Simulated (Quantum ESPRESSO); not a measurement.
## PtS2 (P-3m1): functionals and potentials for phonons

Wanted: the same phonon run on PtS2 (P-3m1) at several levels.

Method: DFT LDA, scalar-relativistic, plane waves, JTH PAW pseudopotentials, in Quantum ESPRESSO 7.5.

### Step 1. The structure

It takes space group P-3m1 (No. 164, trigonal). The conventional cell has a = 3.543 Å, b = 3.543 Å, c = 5.039 Å, α = 90.00°, β = 90.00°, γ = 120.00°. Pt has 6 S at 2.34 Å nearest. S has 3 Pt at 2.34 Å nearest. Farther neighbours and most contacts between anions are not listed.

### Step 2. A probe with smearing

Before anything dear is run, a loose run with smearing shows whether this is a metal and how far the cell is from rest.

Contents of probe.in:

```
&CONTROL
  calculation = 'scf'
  prefix      = 'x'
  outdir      = './tmp'
  pseudo_dir  = './pseudo'
  tprnfor     = .true.
  tstress     = .true.
  verbosity   = 'high'
/
&SYSTEM
  ibrav       = 4
  celldm(1)   = 6.6956776
  celldm(3)   = 1.42210431
  nat         = 3
  ntyp        = 2
  ecutwfc     = 40.0
  ecutrho     = 200.0
  occupations = 'smearing'
  smearing    = 'gaussian'
  degauss     = 0.01
/
&ELECTRONS
  conv_thr         = 1.0d-07
  mixing_beta      = 0.7
  electron_maxstep = 100
/
ATOMIC_SPECIES
 Pt    195.0840  Pt.upf
 S      32.0600  S.upf
ATOMIC_POSITIONS crystal
 Pt     0.000000000   0.000000000   0.000000000
 S      0.333333330   0.666666670   0.227000000
 S      0.666666670   0.333333330   0.773000000
K_POINTS automatic
 6 6 4 0 0 0
```

The run is started by

```console
OMP_NUM_THREADS=1 mpirun -n 4 pw.x -nk 4 -in probe.in > probe.out
```

Log:

```text
[banners, grids, parts of the stress and lines that vanish by symmetry left out]
Program PWSCF v.7.5
     file Pt.upf: wavefunction(s)  6S 0S 6P 0P 5D 0D renormalized
     file S.upf: wavefunction(s)  3S 0S 3P 0P renormalized
[...]
kinetic-energy cutoff     =      40.0000  Ry
     charge density cutoff     =     200.0000  Ry
     scf convergence threshold =      1.0E-07
[...]
Exchange-correlation= SLA PW NOGX NOGC
                           (   1   4   0   0   0   0   0)
[...]
12 Sym. Ops., with inversion, found
[...]
(     0          1          0      )
                  (     0          0          1      )
[...]
(  0.0000000  1.0000000  0.0000000 )
                  (  0.0000000  0.0000000  1.0000000 )
[...]
(    -1         -1          0      )
[...]
(    -1          0          0      )
                  (     0          0          1      )
[...]
( -0.8660254 -0.5000000  0.0000000 )
                  (  0.0000000  0.0000000  1.0000000 )
[...]
number of k points=    24  Gaussian smearing, width (Ry)=  0.0100
[...]
End of self-consistent calculation
[...]
the Fermi energy is     9.6952 ev
!    total energy              =    -854.59642529 Ry
[...]
convergence has been achieved in   9 iterations
[...]
atom    1 type  1   force =     0.00000000    0.00000000    0.00000000
     atom    2 type  2   force =     0.00000000    0.00000000    0.03377379
     atom    3 type  2   force =     0.00000000    0.00000000   -0.03377379
[...]
Total force =     0.047763     Total SCF correction =     0.000253
[...]
total   stress  (Ry/bohr**3)                   (kbar)     P=       38.99
[...]
XML data file, charge density, pseudopotentials, collected wavefunctions

   JOB DONE.
```

The job ended after 4 s (4 MPI ranks of Arm Neoverse V2, shared host).

This step gave:

```yaml
volume_per_atom: 18.26 Å³
pressure: 3.899 GPa
gap_on_the_k_mesh: 0.8436 eV
```

A gap of 0.84 eV opens on this mesh, so the crystal is taken as an insulator; the start stands at 3.9 GPa.

### Step 3. Relaxation

The relaxation runs at a cutoff a fifth above that of the response, since stress converges more slowly with the basis than frequencies do. Forces and stress are brought to rest with tight thresholds.

Contents of relax.in:

```
&CONTROL
  calculation   = 'vc-relax'
  prefix        = 'x'
  outdir        = './tmp'
  pseudo_dir    = './pseudo'
  tprnfor       = .true.
  tstress       = .true.
  forc_conv_thr = 2.0d-05
  etot_conv_thr = 1.0d-07
  nstep         = 40
/
&SYSTEM
  ibrav       = 4
  celldm(1)   = 6.6956776
  celldm(3)   = 1.42210431
  nat         = 3
  ntyp        = 2
  ecutwfc     = 48
  ecutrho     = 240.0
  occupations = 'fixed'
  nbnd        = 13
/
&ELECTRONS
  conv_thr         = 1.0d-11
  mixing_beta      = 0.7
  electron_maxstep = 100
/
&IONS
/
&CELL
  press_conv_thr = 0.2
/
ATOMIC_SPECIES
 Pt    195.0840  Pt.upf
 S      32.0600  S.upf
ATOMIC_POSITIONS crystal
 Pt     0.000000000   0.000000000   0.000000000
 S      0.333333330   0.666666670   0.227000000
 S      0.666666670   0.333333330   0.773000000
K_POINTS automatic
 9 9 6 0 0 0
```

The run is started by

```console
OMP_NUM_THREADS=1 mpirun -n 4 pw.x -nk 4 -in relax.in > relax.out
```

Log:

```text
[banners, grids, parts of the stress and lines that vanish by symmetry left out]
[banner, memory and clock lines left out]
Program PWSCF v.7.5

[...]
kinetic-energy cutoff     =      48.0000  Ry
     charge density cutoff     =     240.0000  Ry
     scf convergence threshold =      1.0E-11
[...]
energy convergence thresh.=      1.0E-07
     force convergence thresh. =      2.0E-05
     press convergence thresh. =      2.0E-01
     Exchange-correlation= SLA PW NOGX NOGC
                           (   1   4   0   0   0   0   0)
[...]
12 Sym. Ops., with inversion, found
[...]
number of k points=    62
[...]
End of self-consistent calculation
[...]
highest occupied, lowest unoccupied level (ev):     9.2880   10.1382
!    total energy              =    -854.59719621 Ry
[...]
convergence has been achieved in  16 iterations
[...]
atom    1 type  1   force =     0.00000000    0.00000000    0.00000000
     atom    2 type  2   force =     0.00000000    0.00000000    0.03345899
     atom    3 type  2   force =     0.00000000    0.00000000   -0.03345899
     Total force =     0.047318     Total SCF correction =     0.000000
[...]
total   stress  (Ry/bohr**3)                   (kbar)     P=       39.79
[...]
number of bfgs steps    =   0
[...]
CELL_PARAMETERS (alat=  6.69567760)
[...]
ATOMIC_POSITIONS (crystal)
Pt               0.0000000000        0.0000000000        0.0000000000
S                0.3333333300        0.6666666700        0.2305138793
S                0.6666666700        0.3333333300        0.7694861207
[...]
New effective cutoffs (rho, wfc):  236.75   47.39
[...]
End of self-consistent calculation
[...]
highest occupied, lowest unoccupied level (ev):     8.9403    9.7336
!    total energy              =    -854.59952518 Ry
[...]
convergence has been achieved in  11 iterations
[...]
atom    1 type  1   force =    -0.00000000    0.00000000    0.00000000
     atom    2 type  2   force =    -0.00000000   -0.00000000    0.01238211
     atom    3 type  2   force =     0.00000000    0.00000000   -0.01238211
     Total force =     0.017511     Total SCF correction =     0.000005
[...]
total   stress  (Ry/bohr**3)                   (kbar)     P=       -7.28
[...]
number of bfgs steps    =   1
[...]
CELL_PARAMETERS (alat=  6.69567760)
[...]
ATOMIC_POSITIONS (crystal)
Pt              -0.0000000000        0.0000000000        0.0000000000
[...]
New effective cutoffs (rho, wfc):  237.16   47.44
[...]
End of self-consistent calculation
[...]
highest occupied, lowest unoccupied level (ev):     8.9729    9.7591
!    total energy              =    -854.59996306 Ry
[...]
convergence has been achieved in   9 iterations
[...]
atom    1 type  1   force =     0.00000000    0.00000000    0.00000000
     atom    2 type  2   force =     0.00000000    0.00000000    0.00866012
     atom    3 type  2   force =     0.00000000    0.00000000   -0.00866012
     Total force =     0.012247     Total SCF correction =     0.000003
[...]
total   stress  (Ry/bohr**3)                   (kbar)     P=      -10.90
[...]
number of bfgs steps    =   2
[...]
CELL_PARAMETERS (alat=  6.69567760)
[...]
ATOMIC_POSITIONS (crystal)
[...]
number of bfgs steps    =  11
[...]
highest occupied, lowest unoccupied level (ev):    11.5332   11.4509
!    total energy              =    -854.60458723 Ry
[...]
convergence has been achieved in   9 iterations
[...]
Total force =     0.000989     Total SCF correction =     0.000002
[...]
total   stress  (Ry/bohr**3)                   (kbar)     P=       -1.03
[...]
number of bfgs steps    =  12
[...]
highest occupied, lowest unoccupied level (ev):    11.5207   11.4465
!    total energy              =    -854.60458890 Ry
[...]
convergence has been achieved in   8 iterations
[...]
Total force =     0.000359     Total SCF correction =     0.000001
[...]
total   stress  (Ry/bohr**3)                   (kbar)     P=       -0.49
[...]
number of bfgs steps    =  13
[...]
New effective cutoffs (rho, wfc):  291.41   58.66
[...]
highest occupied, lowest unoccupied level (ev):    11.5206   11.4485
!    total energy              =    -854.60458914 Ry
[...]
convergence has been achieved in   7 iterations
[...]
atom    2 type  2   force =     0.00000000    0.00000000   -0.00000975
     atom    3 type  2   force =    -0.00000000   -0.00000000    0.00000975
     Total force =     0.000014     Total SCF correction =     0.000001
[...]
total   stress  (Ry/bohr**3)                   (kbar)     P=       -0.04
[...]
number of bfgs steps    =  14
[...]
CELL_PARAMETERS (alat=  6.69567760)
[...]
ATOMIC_POSITIONS (crystal)
[...]
New effective cutoffs (rho, wfc):  291.43   58.66
[...]
End of self-consistent calculation
[...]
highest occupied, lowest unoccupied level (ev):    11.5217   11.4492
!    total energy              =    -854.60458914 Ry
[...]
convergence has been achieved in   8 iterations
[...]
atom    1 type  1   force =    -0.00000000    0.00000000   -0.00000000
     atom    2 type  2   force =    -0.00000000   -0.00000000    0.00000029
     atom    3 type  2   force =     0.00000000    0.00000000   -0.00000029
     Total force =     0.000000     Total SCF correction =     0.000000
[...]
total   stress  (Ry/bohr**3)                   (kbar)     P=       -0.00
[...]
bfgs converged in  16 scf cycles and  15 bfgs steps
[...]
End of BFGS Geometry Optimization
     Final enthalpy           =    -854.6045891400 Ry
     File ./tmp/x.bfgs deleted, as requested
[...]
CELL_PARAMETERS (alat=  6.69567760)
[...]
ATOMIC_POSITIONS (crystal)
[...]
S                0.3333333300        0.6666666700        0.2618942381
S                0.6666666700        0.3333333300        0.7381057619
[...]
Final scf calculation at the relaxed structure.
[...]
kinetic-energy cutoff     =      48.0000  Ry
     charge density cutoff     =     240.0000  Ry
     scf convergence threshold =      1.0E-13
[...]
press convergence thresh. =      2.0E-01
     Exchange-correlation= SLA PW NOGX NOGC
                           (   1   4   0   0   0   0   0)
[...]
12 Sym. Ops., with inversion, found
[...]
number of k points=    62
[...]
c_bands:  1 eigenvalues not converged
     c_bands:  5 eigenvalues not converged
     c_bands:  5 eigenvalues not converged
[...]
End of self-consistent calculation
[...]
highest occupied, lowest unoccupied level (ev):    11.5217   11.4494
!    total energy              =    -854.60453557 Ry
[...]
convergence has been achieved in  18 iterations
[...]
atom    1 type  1   force =     0.00000000    0.00000000    0.00000000
     atom    2 type  2   force =     0.00000000    0.00000000    0.00001756
     atom    3 type  2   force =     0.00000000    0.00000000   -0.00001756
     Total force =     0.000025     Total SCF correction =     0.000000
[...]
total   stress  (Ry/bohr**3)                   (kbar)     P=        0.07
[...]
XML data file, charge density, pseudopotentials, collected wavefunctions
```

It took 2.7 min on 4 MPI ranks.

Step by step:

```
step  energy less that of the first step (eV)  largest force (eV/Å)  volume (Å³)
   1                                   0.0000                0.8603        54.78
   2                                  -0.0317                0.3184        55.90
   3                                  -0.0376                0.2227        55.79
   4                                  -0.0435                0.1567        55.50
   5                                  -0.0503                0.0848        54.98
   6                                  -0.0562                0.0038        54.12
   7                                  -0.0597                0.0294        53.50
   8                                  -0.0649                0.0523        52.76
   9                                  -0.0726                0.0692        51.80
  10                                  -0.0830                0.0821        50.51
  11                                  -0.0910                0.1021        48.89
  12                                  -0.0975                0.0677        49.58
  13                                  -0.1006                0.0180        49.91
  14                                  -0.1006                0.0065        49.94
  15                                  -0.1006                0.0003        49.93
  16                                  -0.1006                0.0000        49.93
  17                                  -0.0999                0.0005        49.93
```

```
conventional cell, symmetrised  before  after  change
                         a (Å)   3.543  3.562  +0.5 %
                         b (Å)   3.543  3.562  +0.5 %
                         c (Å)   5.039  4.543  -9.8 %
              volume (Å³/atom)   18.26  16.64  -8.9 %
```

The atoms that moved most (Å, as changes of fractional coordinates times the final cell):

```
atom     dx     dy      dz  length
  S2  0.000  0.000   0.159   0.159
  S3  0.000  0.000  -0.159   0.159
```

The relaxed structure:

```
CELL_PARAMETERS angstrom
3.56227 0.00000 0.00000
-1.78114 3.08502 0.00000
0.00000 0.00000 4.54345
ATOMIC_POSITIONS crystal
Pt 0.00000 0.00000 0.00000
S 0.33333 0.66667 0.26189
S 0.66667 0.33333 0.73811
```

The last row of the table of steps is pw.x's closing run on a basis chosen anew for the final cell, so its energy can jump.

Numbers from this step:

| Property | Result |
| --- | --- |
| volume per atom | 16.64 Å³ |
| pressure | 0.006667 GPa |
| gap on the k-mesh | 0 eV |

The volume changes by -8.9 % from the cell with which this run began.

### Step 4. Self-consistent run for the response

The response is built on this ground state, so it is converged far tighter than an energy would need. Occupations are smeared.

Contents of scf.in:

```
&CONTROL
  calculation = 'scf'
  prefix      = 'x'
  outdir      = './tmp'
  pseudo_dir  = './pseudo'
  tprnfor     = .true.
  tstress     = .true.
/
&SYSTEM
  ibrav       = 4
  celldm(1)   = 6.73172207
  celldm(3)   = 1.27543403
  nat         = 3
  ntyp        = 2
  ecutwfc     = 40.0
  ecutrho     = 200.0
  occupations = 'smearing'
  smearing    = 'gaussian'
  degauss     = 0.003
/
&ELECTRONS
  conv_thr         = 1.0d-12
  mixing_beta      = 0.7
  electron_maxstep = 100
/
ATOMIC_SPECIES
 Pt    195.0840  Pt.upf
 S      32.0600  S.upf
ATOMIC_POSITIONS crystal
 Pt     0.000000000   0.000000000   0.000000000
 S      0.333333333   0.666666667   0.261894238
 S      0.666666667   0.333333333   0.738105762
K_POINTS automatic
 15 15 10 0 0 0
```

The run is started by

```console
OMP_NUM_THREADS=1 mpirun -n 4 pw.x -nk 4 -in scf.in > scf.out
```

Log:

```text
[banners, grids, parts of the stress and lines that vanish by symmetry left out]
[banner, memory and clock lines left out]
Program PWSCF v.7.5

[...]
kinetic-energy cutoff     =      40.0000  Ry
     charge density cutoff     =     200.0000  Ry
     scf convergence threshold =      1.0E-12
[...]
Exchange-correlation= SLA PW NOGX NOGC
                           (   1   4   0   0   0   0   0)
[...]
12 Sym. Ops., with inversion, found
[...]
number of k points=   238  Gaussian smearing, width (Ry)=  0.0030
[...]
End of self-consistent calculation
[...]
the Fermi energy is    11.2981 ev
!    total energy              =    -854.60405726 Ry
[...]
convergence has been achieved in  15 iterations
[...]
atom    1 type  1   force =     0.00000000    0.00000000    0.00000000
     atom    2 type  2   force =     0.00000000    0.00000000    0.00072610
     atom    3 type  2   force =     0.00000000    0.00000000   -0.00072610
     Total force =     0.001027     Total SCF correction =     0.000001
[...]
total   stress  (Ry/bohr**3)                   (kbar)     P=       -1.18
[...]
XML data file, charge density, pseudopotentials, collected wavefunctions
```

It took 35 s on 4 MPI ranks.

This step gave:

```
pressure : -0.1183 GPa
```

The cell stands at -0.12 GPa, close enough for phonons.

(Part 1 of 6 ends here.)

[Host names and launcher messages were left out of these logs when they were recorded.]

[Logs are printed without paths, hosts, clocks, repeated set-up lines and the standing remarks that a program may print on its own settings, such as how far it seeks lower states.]

[Hosts, paths, dates, database ids (printed as entryN), source tags and the programs' standing remarks are cut or masked in the printed files.]
